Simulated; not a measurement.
# Collinear magnetic orders of EuCuAs, part 2 of 2

A self-consistent run ends on one state, which hangs on the start. Several orders of EuCuAs are therefore started and their energies compared.

Plane-wave spin-polarised DFT; first run at PBE with U = 6 eV on Eu f; each input names its own settings.

So far, largest site moment (μB): step 2 (order 1, typed as ferro ++) 6.91; step 3 (start 2: antiferro +−) 6.92; step 4 (run 3 (antiferro q=(0,1/2,0) +−−+)) 6.91.

## Step 5: Order 4, typed as antiferro q=(0,1/2,0) +−+−

Level of this step: PBE with U = 6 eV on Eu f; plane-wave spin-polarised DFT, collinear, PAW, self-consistent single point; PAW set soft_1.

The density is converged from the given moments; the state reached depends on that start.

This order needs a doubled cell of 12 atoms.

input.yaml reads:

```yaml
crystal:
  lattice:
    - [4.1987926088, 0.0, 0.0]
    - [-4.1987926088, 7.2725221288, 0.0]
    - [0.0, 0.0, 8.33399635]
  atoms:
    - { symbol: Eu, position: [0.0, 0.0, 0.5], spin: 7.0 }
    - { symbol: Eu, position: [0.0, 0.5, 0.5], spin: -7.0 }
    - { symbol: Eu, position: [0.0, 0.0, 0.0], spin: 7.0 }
    - { symbol: Eu, position: [0.0, 0.5, 0.0], spin: -7.0 }
    - { symbol: Cu, position: [0.66666667, 0.166666665, 0.25] }
    - { symbol: Cu, position: [0.66666667, 0.666666665, 0.25] }
    - { symbol: Cu, position: [0.33333333, 0.333333335, 0.75] }
    - { symbol: Cu, position: [0.33333333, 0.833333335, 0.75] }
    - { symbol: As, position: [0.33333333, 0.333333335, 0.25] }
    - { symbol: As, position: [0.33333333, 0.833333335, 0.25] }
    - { symbol: As, position: [0.66666667, 0.166666665, 0.75] }
    - { symbol: As, position: [0.66666667, 0.666666665, 0.75] }
magnetization:
  spin_polarized: true
kpoints:
  mp_grid: { grid: [8, 4, 4] }
hamiltonian:
  xc: pbe
  hubbard:
    sites: [{ species: Eu, l: f, u_eff: 6.0 }]
    projectors: ortho-atomic
  pseudopotentials: { kind: paw, paw: { folder: soft_1 } }
scf:
  occupations: { method: fermi_dirac, width: 0.05 }
  lower_state_search: "off"
checkpoint:
  write: ground.run
  compress: false
  write_wavefunctions: false
  write_every: 100000
```

Command:

```
dft run input.yaml --threads 4 --pin off --max-ram 15360MiB --backend cpu --events-out ev --progress --plain --runs-dir out
```

Numbers of over 12 decimals in the logs are rounded to 6 here.

The log of the run:

```text
[...]
Crystal: 12 atoms, lattice volume = 254.485 Å³
Basis set: ecut = 420 eV, 4925 PW (Γ)
Bands: 140, of which v1, the nominal top of the filled ones, is band 102 counted from 1 (101 counted from 0)
Symmetry: 8 space group operations
[...]
k-points: 39 of 128
[...]
Starting moments: Σ|m| = 28 μB on 4 of 12 sites
[...]
Free energy (F): -81001.755930 eV
[...]
Internal energy: -81001.748420 eV  (E = F + TS)
E sigma→0 (E₀):  -81001.752175 eV
Entropy (-TS):   -0.007510 eV (-0.626 meV/atom)
Fermi energy:    12.621949 eV
[...]
Occupation matrices written to <dir>
[key lines of the parts left out:]
SCF converged after 17 iterations
Magnetization: 0.0000 μB (102.0000 up, 102.0000 down)
```

Run time: 38 s. Hardware: 4 threads of Arm Neoverse V2, shared host; peak memory 2.6 GiB.

The run ends antiferromagnetic, with moments up to 6.91 μB, 1.51 meV an atom above the first run in free energy.

## Step 6: Order 5, typed as antiferro q=(0,0,1/2) +−+−

This order needs a doubled cell of 12 atoms.

This run holds the same structure in another cell (b 8.398 → 4.199 Å, c 8.334 → 16.668 Å).

input.yaml, the sections that differ from step 5:

```yaml
crystal:
  lattice:
    - [4.1987926088, 0.0, 0.0]
    - [-2.0993963044, 3.6362610644, 0.0]
    - [0.0, 0.0, 16.6679927]
  atoms:
    - { symbol: Eu, position: [0.0, 0.0, 0.25], spin: 7.0 }
    - { symbol: Eu, position: [0.0, 0.0, 0.75], spin: -7.0 }
    - { symbol: Eu, position: [0.0, 0.0, 0.0], spin: 7.0 }
    - { symbol: Eu, position: [0.0, 0.0, 0.5], spin: -7.0 }
    - { symbol: Cu, position: [0.66666667, 0.33333333, 0.125] }
    - { symbol: Cu, position: [0.66666667, 0.33333333, 0.625] }
    - { symbol: Cu, position: [0.33333333, 0.66666667, 0.375] }
    - { symbol: Cu, position: [0.33333333, 0.66666667, 0.875] }
    - { symbol: As, position: [0.33333333, 0.66666667, 0.125] }
    - { symbol: As, position: [0.33333333, 0.66666667, 0.625] }
    - { symbol: As, position: [0.66666667, 0.33333333, 0.375] }
    - { symbol: As, position: [0.66666667, 0.33333333, 0.875] }
kpoints:
  mp_grid: { grid: [8, 8, 2] }
# magnetization, hamiltonian, scf, checkpoint: as in step 5
```

The log of the run:

```text
[...]
Crystal: 12 atoms, lattice volume = 254.485 Å³
Basis set: ecut = 420 eV, 4909 PW (Γ)
Bands: 140, of which v1, the nominal top of the filled ones, is band 102 counted from 1 (101 counted from 0)
Symmetry: 12 space group operations
[...]
k-points: 20 of 128 (time reversal used)
[...]
Starting moments: Σ|m| = 28 μB on 4 of 12 sites
[...]
Free energy (F): -81001.769560 eV
[...]
Internal energy: -81001.761797 eV  (E = F + TS)
E sigma→0 (E₀):  -81001.765678 eV
Entropy (-TS):   -0.007763 eV (-0.647 meV/atom)
Fermi energy:    12.556070 eV
[...]
Occupation matrices written to <dir>
[key lines of the parts left out:]
SCF converged after 19 iterations
Magnetization: 0.0000 μB (102.0000 up, 102.0000 down)
```

The job ended after 41 s (4 threads; peak memory 1.7 GiB).

The run ends antiferromagnetic, with moments up to 6.91 μB, 0.379 meV an atom above the first run in free energy.

## Step 7: Energies of the orders

Lowest of the starts tried; no proof of the ground state. Ranking, by row:

| typed order | final state | order kept | energy over the lowest (meV an atom) | energy (meV a magnetic atom) | largest moment (μB) | net moment (μB a cell) | atoms |
| --- | --- | --- | --- | --- | --- | --- | --- |
| ferro ++ | ferromagnetic | yes | 0 | 0 | 6.91 | 14.05 | 6 |
| antiferro q=(0,0,1/2) +-+- | antiferromagnetic | yes | 0.379 | 1.136 | 6.915 | 0 | 12 |
| antiferro +- | antiferromagnetic | yes | 0.858 | 2.575 | 6.918 | 0 | 6 |
| antiferro q=(0,1/2,0) +-+- | antiferromagnetic | yes | 1.514 | 4.543 | 6.911 | 0 | 12 |
| antiferro q=(0,1/2,0) +--+ | antiferromagnetic | yes | 1.787 | 5.361 | 6.909 | 0 | 12 |

## Step 8: Check by the couplings

Couplings from a run on the lowest state (constrained moments), the nearest shells, then any above a tenth of the largest J:

| pair | distance (Å) | mean J (meV) | range within the shell (meV) |
| --- | --- | --- | --- |
| Eu–Eu | 4.17 | 0.330 | 0 |
| Eu–Eu | 4.20 | 0.471 | 0 |
| Eu–Eu | 5.92 | 0.00593 | 0 |
| Eu–Eu | 7.27 | -0.0235 | 0 |
| Eu–Eu | 8.33 | 0.0198 | 0 |
| Eu–Eu | 8.38 | 0.0617 | 0 |
| Eu–Eu | 8.40 | 0.0406 | 0 |
| Eu–Eu | 9.33 | 3.0e-5 | 0 |

With E = −Σ J e·e over ordered pairs, summed pair by pair out to 11.83 Å, the orders cost (meV a magnetic atom):

| typed order | self-consistent | from the couplings |
| --- | --- | --- |
| ferro ++ | 0.0 | 0.0 |
| antiferro q=(0,0,1/2) +-+- | 1.1 | 1.5 |
| antiferro +- | 2.6 | 3.1 |
| antiferro q=(0,1/2,0) +-+- | 4.5 | 4.7 |
| antiferro q=(0,1/2,0) +--+ | 5.4 | 5.6 |

## Step 9: Results

```yaml
lowest_state_found: ferromagnetic (typed ferro ++)
largest_site_moment_in_that_state: 6.91 μB
net_moment_a_cell_in_that_state: 14.1 μB
next_state: antiferromagnetic, 1.14 meV a magnetic atom higher
```

**Reading.** Of the runs that finished, the ferromagnetic state from the start «ferro ++» lies lowest, with moments up to 6.91 μB, 1.1 meV a magnetic atom below the next, an antiferromagnetic state. The two lowest states lie so close that the mesh, the functional or spin–orbit coupling could swap them. The moments on Eu change by no more than 1 % between the orders, so they keep their size. The couplings rank the orders as the self-consistent runs do; the largest miss is 0.533 meV, on an order at 2.57 meV. These are free energies at a smearing of 0.05 eV; extrapolated to zero width the step to the next state is 0.964 meV a magnetic atom.

To bear in mind: Only free energies at a smearing of 0.05 eV are compared; with states at the Fermi level the differences shift at zero width. Only 5 distinct collinear end states were compared; further patterns, canted and longer-period orders are not in the ranking. Computed site moments are spin alone, inside a sphere; measured ones hold the orbital part as well. The cell is a computed entry of a database, at its computed volume; whether it is the phase that this substance takes at low temperature was not checked, so the results belong to this structure alone. The program's own search for lower states was off in the run that this rests on. The 4f shell is half filled, so it carries no orbital moment to first order.

Computed beside measured:

```
        quantity  measured  PBE with U = 6 eV on Eu f
moment (Eu) (μB)      6.95              6.91 (-0.6 %)
```

Measured values from pmc:10273232 (2023).

How well it matches: The moment is off by -0.6 %. No cell relaxation is part of this session.

[Logs and program files are shortened in this print: banners, set-up blocks, solver, clock and traceback lines can be left out without a mark of their own.]

[Logs are printed without paths, hosts, clocks, repeated set-up lines and the standing remarks that a program may print on its own settings, such as how far it seeks lower states.]

[Hosts, paths, dates, database ids (printed as entryN), source tags and the programs' standing remarks are cut or masked in the printed files.]

[Where a cell is said to come from a database of computed structures, the database is the Materials Project.]
